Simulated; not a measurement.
# Charge state −1 of As_O in Al2O3 (R-3c), part 2 of 3

Wanted: the geometry of As_O at charge −1 in Al2O3 (R-3c), and the states that it brings. We take a cell of 120 host atoms with 1 O taken out and 1 As put in.

Plane-wave PAW DFT, PBEsol; relaxation and single points of a defect supercell at fixed charge in a uniform background.

So far: The structure; Relaxing the atoms, PBEsol.

**3. Levels and charges at this geometry**

Level of this step: plane-wave PAW DFT, PBEsol; single point of a charged defect supercell on the structure relaxed with PBEsol.

Defect states can disperse in a cell of this size, so the energy is taken again at a 2×2×2 shifted mesh, on the relaxed structure. This run also reports how far each state near the gap is spread.

The sampling is now a 2×2×2 shifted mesh.

Contents of qm1.point/input.yaml:

```yaml
crystal:
  checkpoint: "../qm1.relax.run"
  host: checkpoint
total_charge: -1
basis:
  ecutwfc: 420
  xc_grid: 2
hamiltonian:
  xc: pbesol
kpoints:
  mp_grid: { grid: [2, 2, 2], shift: [0.5, 0.5, 0.5] }
scf:
  occupations: { method: fermi_dirac, width: 0.01 }
  max_iter: 100
output:
  forces: true
  eigenvalues: true
  charged_corrections:
    epsilon: [3.3, 3.3, 3.26]
    static_epsilon: [9.72, 9.72, 11.81]
    defect_position: [0.680261, 0.513594, 0.583333]
  eigenstates: { localisation: true }
  populations: true
  band_densities: [{ bands: [v1, v1] }, { bands: [c1, c1] }]
  write_density: true
  write_potential: true
  volumetric_format: npy
  elf: true
checkpoint:
  read: "../qm1.relax.run"
  write: "../qm1.point.run"
  compress: false
  write_wavefunctions: false
  write_every: 100000
```

On the command line:

```
$ dft run input.yaml --threads 4 --pin off --max-ram 6594MiB --backend cpu --events-out ev --progress --plain --runs-dir out
```

Numbers of over 12 decimals in the logs are rounded to 6 here.

Output:

```text
[...]
crystal.checkpoint: the structure is that of <dir>, a `relax` run, at its step 7: its result, under pbesol at a charge of -1 e; 120 atoms read, 0 with a starting moment; crystal.structure_sha256 for this input is
[...]
Crystal: 120 atoms, lattice volume = 1027.470 Å³
Basis set: ecut = 420 eV, 20023 PW (Γ), exchange–correlation on 128×128×180 points (8 copies of the dense FFT grid, shifted against one another)
Bands: 413, of which v1, the nominal top of the filled ones, is band 293 counted from 1 (292 counted from 0)
Symmetry: 1 space group operations
[...]
k-points: 4 of 8 (time reversal used)
[...]
SCF iter   6: F=-69977.904897 eV  HF=-69977.904897 eV  |F-HF|=6.26e-10  |Δ(HF+E_count)|=   7.63e-9  Δρ=5.09e-7  dr2=2.24e-9  ethr=1.71e-11  ⟨swp⟩=8.0  Hψ=7862  notcnv=0
SCF 1 converged in 6 iterations: F = -69977.904897 eV  dr2 = 2.24e-9
[...]
SCF converged after 6 iterations
Free energy (F): -69977.904897 eV
[...]
Internal energy: -69977.904897 eV  (E = F + TS)
E sigma→0 (E₀):  -69977.904897 eV
Fermi energy:    12.665703 eV
[...]
--- Forces (eV/Å), atoms counted from 1 ---
  atom   1  Al     0.00628317    -0.01300356    -0.00895587
  atom   2  Al     0.00018121    -0.00198122     0.00401977
  [... 62 atoms left out ...]
  atom  65  Al    -0.00391988    -0.01294298     0.01466774
  [... 14 atoms left out ...]
  atom  80  O     -0.00020397     0.00710243    -0.00350297
  [... 10 atoms left out ...]
  atom  91  Al    -0.00749464    -0.00610899    -0.01236278
  [... 7 atoms left out ...]
  atom  99  Al     0.00493603     0.00675252     0.00311602
  [... 2 atoms left out ...]
  atom 102  Al     0.00509897     0.00606104    -0.00268171
  [... 2 atoms left out ...]
  atom 105  O     -0.00955996    -0.00656147    -0.00158973
  [... 1 atom left out ...]
  atom 107  As    -0.01132991    -0.01928226    -0.00142452
  [... 1 atom left out ...]
  atom 109  O      0.00087656    -0.00028882    -0.00007944
  [... 7 atoms left out ...]
  atom 117  O     -0.00942288     0.01624358     0.01138897
  [... 2 atoms left out ...]
  atom 120  O      0.02060144    -0.00181705    -0.01000281
  max |Σ_I F_I| component: 4.52e-6 eV/Å
[...]
F Makov-Payne    = n/a  (the rows are of the electrons' constant alone; dft place-levels tells what screens the charge)
[...]
--- Band table (eV) ---
[...]
[... further k-points left out ...]
--- Löwdin populations: 120 sites ---
  site symbol       q [e]
     0     Al      1.7378
     1     Al      1.7390
  [... 62 atoms left out ...]
    64     Al      1.8918
  [... 14 atoms left out ...]
    79      O      6.7926
  [... 10 atoms left out ...]
    90     Al      1.8917
  [... 7 atoms left out ...]
    98     Al      1.8651
  [... 2 atoms left out ...]
   101     Al      1.8650
  [... 2 atoms left out ...]
   104      O      6.7818
  [... 1 atom left out ...]
   106     As     15.6145
  [... 1 atom left out ...]
   108      O      6.7927
  [... 7 atoms left out ...]
   116      O      6.7936
  [... 2 atoms left out ...]
   119      O      6.7936
  spilling = 0.008082 (of n_electrons = 586.000000)
--- Band densities, each state counted as filled ---
  window                                       electrons  max residual (eV)  cut levels
  bands: [v1, v1]                               2.000000             1.8e-9           0
  bands: [c1, c1]                               2.000000             1.3e-4           0
```

It took 2.7 min on 4 threads of Arm Neoverse V2, shared host; peak memory 4.3 GiB; 11 min of CPU time.

The column dr2 measures how far the density is from self-consistency, as an energy; F and HF (Harris–Foulkes) agree once it is small.

Under PBEsol at a 2×2×2 shifted mesh the largest force component on this structure is 0.03 eV/Å.

From eigenstates.tsv, first k-point; energies on the run's zero. The participation number counts the atoms that a state is spread over, of 120; bands count from 0.

```
spin  band  energy (eV)  occupation  participation  largest share on  share
both   287        7.606        2.00           38.4              O120   0.09
both   288        7.617        2.00           36.2               O80   0.09
both   289        7.754        2.00           13.2              O117   0.18
both   290        9.856        2.00            5.9             As107   0.37
both   291       10.424        2.00            5.3             As107   0.40
both   292       11.038        2.00            4.0             As107   0.48
both   293       14.838        0.00          115.7               O21   0.01
both   294       15.507        0.00          113.8               O20   0.01
both   295       15.642        0.00           94.3               O22   0.02
both   296       15.669        0.00           88.8               O21   0.02
both   297       16.127        0.00           99.7               O20   0.02
```

Under PBEsol at the first k-point of a 2×2×2 shifted mesh, the highest filled state is spread over 4 of 120 atoms, and the lowest empty one, 3.80 eV above it, is spread over 116 of 120 atoms.

Löwdin populations of the atoms near the centre, and their excess over far atoms of the same element, which can also hold differences between inequivalent host sites (the log counts sites from 0):

| atom | distance from the centre (Å) | electrons | excess |
| --- | --- | --- | --- |
| As107 | 0.16 | 15.614 | - |
| Al102 | 2.10 | 1.865 | 0.127 |
| Al99 | 2.10 | 1.865 | 0.127 |
| Al91 | 2.21 | 1.892 | 0.154 |
| Al65 | 2.21 | 1.892 | 0.154 |
| O117 | 2.64 | 6.794 | 0.010 |
| O120 | 2.64 | 6.794 | 0.010 |
| O109 | 2.80 | 6.793 | 0.009 |

Smooth density of the highest filled band in the ac plane at fractional y = 0.514, through the centre, with atoms of O and Al and As within 0.45 Å of it.

Values in Å⁻³, 13 rows by 16 columns, each cell a mean:
```
0.00 0.00 0.00 0.00 0.00 0.00 0.00 0.00 0.00 0.00 0.00 0.00 0.00 0.00 0.00 0.00
0.00 0.00 0.00 0.00 0.00 0.00 0.00 0.00 0.00 0.00 0.00 0.00 0.00 0.00 0.00 0.00
0.00 0.00 0.00 0.00 0.00 0.00 0.00 0.00 0.00 0.00 0.00 0.00 0.00 0.02 0.05 0.02
0.00 0.00 0.00 0.00 0.00 0.00 0.00 0.00 0.00 0.00 0.02 0.04 0.02 0.11 0.02 0.00
0.00 0.00 0.00 0.00 0.00 0.00 0.00 0.00 0.01 0.01 0.09 0.22 0.14 0.03 0.00 0.00
0.00 0.00 0.00 0.00 0.00 0.00 0.00 0.01 0.06 0.15 0.09 0.06 0.05 0.01 0.00 0.00
0.00 0.00 0.00 0.00 0.00 0.00 0.00 0.00 0.03 0.09 0.16 0.10 0.02 0.00 0.00 0.00
0.00 0.00 0.00 0.00 0.00 0.00 0.00 0.00 0.00 0.00 0.01 0.01 0.01 0.02 0.00 0.00
0.00 0.00 0.00 0.00 0.00 0.00 0.00 0.00 0.00 0.00 0.00 0.00 0.00 0.00 0.00 0.00
0.00 0.00 0.00 0.00 0.00 0.00 0.00 0.00 0.00 0.00 0.00 0.00 0.00 0.00 0.00 0.00
0.00 0.00 0.00 0.00 0.00 0.00 0.00 0.00 0.00 0.00 0.00 0.00 0.00 0.00 0.00 0.00
0.00 0.00 0.00 0.00 0.00 0.00 0.00 0.00 0.00 0.00 0.00 0.00 0.00 0.00 0.00 0.00
0.00 0.00 0.00 0.00 0.00 0.00 0.00 0.00 0.00 0.00 0.00 0.00 0.00 0.00 0.00 0.00
```
Columns run along a (9.5 Å), rows up along c (13.0 Å). Atoms in or near the plane, at fractional coordinates: O at (0.32, 0.42), O at (0.16, 0.92), Al at (0.99, 0.65), Al at (0.00, 0.85), Al at (0.00, 0.15), Al at (0.01, 0.35), O at (0.34, 0.75), O at (0.18, 0.58), O at (0.33, 0.08), O at (0.16, 0.25), O at (0.83, 0.41), O at (0.67, 0.92), Al at (0.46, 0.66), Al at (0.50, 0.86) and more.

Smooth density of the lowest empty band in the ac plane at fractional y = 0.514, through the centre, with atoms of O and Al and As within 0.45 Å of it.

Values in units of 1e-2 Å⁻³, 13 rows by 16 columns, each cell a mean:
```
0.4 0.1 0.6 0.6 0.1 0.2 0.2 0.4 0.5 0.2 0.6 0.7 0.1 0.2 0.2 0.3
0.2 0.1 0.4 0.4 0.1 0.2 0.3 0.3 0.2 0.1 0.5 0.5 0.1 0.2 0.2 0.2
0.1 0.1 0.1 0.1 0.1 0.6 0.2 0.2 0.2 0.2 0.2 0.2 0.1 0.5 0.4 0.1
0.2 0.2 0.2 0.2 0.2 1.1 0.4 0.1 0.2 0.1 0.1 0.1 0.1 0.7 0.4 0.2
0.2 0.2 0.2 0.2 0.1 0.3 0.2 0.1 0.0 0.1 0.1 0.1 0.1 0.0 0.2 0.2
0.3 0.1 0.8 1.0 0.1 0.2 0.2 0.1 0.0 0.1 0.1 0.1 0.1 0.0 0.1 0.2
0.3 0.2 0.1 0.2 0.2 0.2 0.1 0.2 0.2 0.1 0.1 0.1 0.0 0.0 0.1 0.2
0.3 0.2 0.2 0.2 0.2 1.5 0.4 0.2 0.4 0.3 0.2 0.1 0.1 0.8 0.3 0.1
0.1 0.2 0.2 0.1 0.1 0.1 0.2 0.3 0.2 0.3 0.2 0.1 0.1 0.2 0.1 0.1
0.2 0.1 1.3 0.8 0.1 0.2 0.1 0.2 0.3 0.1 1.4 0.8 0.1 0.2 0.1 0.1
0.2 0.2 0.2 0.2 0.1 0.1 0.1 0.2 0.2 0.2 0.3 0.2 0.2 0.2 0.2 0.2
0.3 0.3 0.3 0.2 0.3 1.4 0.3 0.2 0.3 0.3 0.2 0.2 0.3 1.5 0.3 0.2
0.4 0.2 0.2 0.2 0.1 0.4 0.1 0.3 0.4 0.3 0.2 0.2 0.1 0.5 0.2 0.3
```
Columns run along a (9.5 Å), rows up along c (13.0 Å). Atoms in or near the plane, at fractional coordinates: O at (0.32, 0.42), O at (0.16, 0.92), Al at (0.99, 0.65), Al at (0.00, 0.85), Al at (0.00, 0.15), Al at (0.01, 0.35), O at (0.34, 0.75), O at (0.18, 0.58), O at (0.33, 0.08), O at (0.16, 0.25), O at (0.83, 0.41), O at (0.67, 0.92), Al at (0.46, 0.66), Al at (0.50, 0.86) and more.

ELF in the ac plane at fractional y = 0.514, through the centre, with atoms of O and Al and As within 0.45 Å of it. It is the smooth field of the valence electrons, not physical close to the nuclei.

Ten even steps from '_' (0.01) to '@' (0.85), each cell a mean:
```
____--**%%%%##--..____________..++##%%%%++::__________
__--##@@####@@##..____....__..++@@@@##%%%%==______....
__::##@@%%%%@@++..____..______==%%@@%%@@%%--__________
____::==++++--....::::..________--==**++::..::----..__
__......____..++%%@@@@%%--____....______::**%%@@@@%%::
........____==%%%%++%%%%==........____..==%%%%++%%%%==
......______--##%%%%@@%%==......____....::**%%%%@@%%--
____......::..::==****--______--==++**##==::--++**==__
____++##%%%%##--......______==@@@@##**%%%%**::....____
__--%%@@##**@@##..__......::%%@@##--::--****::__......
__::**@@%%%%%%++..____....::##%%##==--++##**::____....
____..==****==::......______--**####%%%%##==..________
____________::++%%%%##++..____..::--====::--****==::__
__....______==%%%%##@@@@++..__....____..++%%%%%%@@##::
____....____--%%@@%%@@@@==______..____..**@@%%%%@@%%::
______::::....--++**++--________..::..__::++####**--__
__..**%%%%%%++::______....____==%%@@%%**--............
..--%%@@**%%%%++______..::....**@@##**@@##::____....::
..--%%@@##%%%%==______..::....**@@%%##@@##::____....::
__..==**##++--..::::....______::**##**==::..::....____
______..____::**%%%%%%**..______....__..==##%%%%##==__
__..::..____==%%##++@@@@++____..::..__::##@@**##@@%%::
__......____--%%%%##@@%%==____....____..**%%##%%@@**::
________......--****++::__________......::++****==..__
```
Columns run along a (9.5 Å), rows up along c (13.0 Å). Atoms in or near the plane, at fractional coordinates: O at (0.32, 0.42), O at (0.16, 0.92), Al at (0.99, 0.65), Al at (0.00, 0.85), Al at (0.00, 0.15), Al at (0.01, 0.35), O at (0.34, 0.75), O at (0.18, 0.58), O at (0.33, 0.08), O at (0.16, 0.25), O at (0.83, 0.41), O at (0.67, 0.92), Al at (0.46, 0.66), Al at (0.50, 0.86) and more.

**4. A twin run**

A result that moves with a numerical setting isn't converged in it, so settings are changed against the first run's last step.

Contents of qm1.try0/input.yaml:

```yaml
crystal:
  lattice:
    - [9.54773486, 0.0, 0.0]
    - [-4.77386743, 8.26858093, 0.0]
    - [0.0, 0.0, 13.01480709]
  atoms:
    - { symbol: Al, position: [0.00341476, 0.00459338, 0.64822921] }
    - { symbol: Al, position: [0.17014837, 0.33209906, 0.31381944] }
[... 62 atom lines left out ...]
    - { symbol: Al, position: [0.66293173, 0.29600755, 0.51072135] }
[... 14 atom lines left out ...]
    - { symbol: O, position: [0.82656987, 0.48148021, 0.4050129] }
[... 1 atom line left out ...]
    - { symbol: O, position: [0.48411401, 0.34056908, 0.76032609] }
[... 8 atom lines left out ...]
    - { symbol: Al, position: [0.4628599, 0.49587167, 0.65538239] }
[... 7 atom lines left out ...]
    - { symbol: Al, position: [0.84523144, 0.66622891, 0.47193649] }
[... 2 atom lines left out ...]
    - { symbol: Al, position: [0.83323182, 0.67832695, 0.69429702] }
[... 2 atom lines left out ...]
    - { symbol: O, position: [0.85400131, 0.50546678, 0.75692552] }
[... 1 atom line left out ...]
    - { symbol: As, position: [0.66349774, 0.49648461, 0.58315822] }
[... 1 atom line left out ...]
    - { symbol: O, position: [0.64859112, 0.65966708, 0.76124497] }
[... 3 atom lines left out ...]
    - { symbol: O, position: [0.67236356, 0.68698659, 0.40930686] }
[... 3 atom lines left out ...]
    - { symbol: O, position: [0.8402486, 0.83303216, 0.5857695] }
[... 2 atom lines left out ...]
    - { symbol: O, position: [0.99998302, 0.67325549, 0.58040871] }
  host:
    repeats: [2, 2, 1]
    atoms:
      - { symbol: Al, position: [0.0, 0.0, 0.64792089] }
      - { symbol: Al, position: [0.33333333, 0.66666667, 0.31458755] }
      # ... 28 more atoms of the perfect host
total_charge: -1
basis:
  ecutwfc: "400 eV"
  xc_grid: 2
hamiltonian:
  xc: pbesol
kpoints:
  mp_grid: { grid: [1, 1, 1], shift: [0.0, 0.0, 0.0] }
scf:
  occupations: { method: fixed }
  max_iter: 100
output:
  forces: true
  eigenvalues: true
  charged_corrections:
    epsilon: [3.3, 3.3, 3.26]
    static_epsilon: [9.72, 9.72, 11.81]
    defect_position: [0.680261, 0.513594, 0.583333]
```

Output:

```text
[...]
Warning: basis.ecutwfc = 400 eV is below the records' recommended 420 eV, and the density's cutoff is lower with it unless basis.ecutrho_ratio is high enough to keep the records' density cutoff: compare with a run at a higher cutoff
[...]
Crystal: 120 atoms, lattice volume = 1027.470 Å³
Basis set: ecut = 400 eV, 18643 PW (Γ), exchange–correlation on 128×128×180 points (8 copies of the dense FFT grid, shifted against one another)
Bands: 413, of which v1, the nominal top of the filled ones, is band 293 counted from 1 (292 counted from 0)
Symmetry: 1 space group operations
[...]
k-points: 1
[...]
SCF iter   1: F=—  HF=-69977.738999 eV  |F-HF|=—  |Δ(HF+E_count)|=         —  Δρ=1.98e-2  dr2=3.35e0  ethr=1.77e-3  ⟨swp⟩=5.0  Hψ=1467  notcnv=0  defer=117
[...]
SCF iter   3: F=—  HF=-69976.700700 eV  |F-HF|=—  |Δ(HF+E_count)|=   1.82e-2  Δρ=1.54e-3  dr2=3.70e-2  ethr=1.97e-5  ⟨swp⟩=2.0  Hψ=476  notcnv=0  defer=45
automatic band count: iteration 3 solves 340 bands in place of 413: the levels show a gap, and the empty bands left out lie too high to hold charge; the band table lists the bands solved (type scf.n_extra_bands for more)
SCF iter   4: F=—  HF=-69976.691644 eV  |F-HF|=—  |Δ(HF+E_count)|=   9.06e-3  Δρ=3.04e-4  dr2=7.79e-4  ethr=6.32e-6  ⟨swp⟩=3.0  Hψ=611  notcnv=0  defer=45
[...]
SCF iter   9: F=-69976.693409 eV  HF=-69976.693409 eV  |F-HF|=1.47e-9  |Δ(HF+E_count)|=   2.26e-8  Δρ=8.71e-7  dr2=6.85e-9  ethr=1.71e-11  ⟨swp⟩=16.0  Hψ=1820  notcnv=0
SCF 1 converged in 9 iterations: F = -69976.693409 eV  dr2 = 6.85e-9
[...]
SCF converged after 9 iterations
Free energy (F): -69976.693409 eV
[...]
Internal energy: -69976.693409 eV  (E = F + TS)
E sigma→0 (E₀):  -69976.693409 eV
Fermi energy:    11.070960 eV
[...]
--- Forces (eV/Å), atoms counted from 1 ---
  atom   1  Al    -0.00109219    -0.02985475    -0.01654311
  atom   2  Al     0.00016023    -0.00286304    -0.00027918
  [... 62 atoms left out ...]
  atom  65  Al    -0.01087761     0.00288644     0.03664554
  [... 14 atoms left out ...]
  atom  80  O      0.00939506     0.01199751    -0.00962481
  [... 10 atoms left out ...]
  atom  91  Al     0.00978175    -0.00418764    -0.03430130
  [... 7 atoms left out ...]
  atom  99  Al    -0.00088252     0.00106822     0.01560168
  [... 2 atoms left out ...]
  atom 102  Al     0.00306705    -0.00188059    -0.01514748
  [... 2 atoms left out ...]
  atom 105  O     -0.00465820    -0.01059412     0.00330047
  [... 1 atom left out ...]
  atom 107  As    -0.01484844    -0.02523901    -0.00130653
  [... 1 atom left out ...]
  atom 109  O      0.00029257     0.01048538     0.00608534
  [... 7 atoms left out ...]
  atom 117  O     -0.02062698     0.03982348     0.02627582
  [... 2 atoms left out ...]
  atom 120  O      0.04658061     0.00031459    -0.02502336
  max |Σ_I F_I| component: 4.45e-6 eV/Å
[...]
--- Band table (eV) ---
[...]
```

The job ended after 12 s (4 threads; peak memory 1.4 GiB; 46 s of CPU time).

The change under test: kpoints.mp_grid.shift = [0.0, 0.0, 0.0] (was [0.25, 0.25, 0.25]) and basis.ecutwfc = "400 eV" (was 420). Keys that steer the run, such as step limits, occupations and the start, can differ too, as the input shows.

The energy moves by 1.367 eV against the sound run on this structure.

[end of part 2 of 3]

[Logs are printed without paths, hosts, clocks, repeated set-up lines and the standing remarks that a program may print on its own settings, such as how far it seeks lower states.]

[Hosts, paths, dates, database ids (printed as entryN), source tags and the programs' standing remarks are cut or masked in the printed files.]

[A defect's name tells the site on which it was built; relaxed atoms can leave that site.]

[For some hosts the program warned that the k-mesh of the response run may be too coarse for force constants and the static dielectric constant; such warnings are not shown here.]
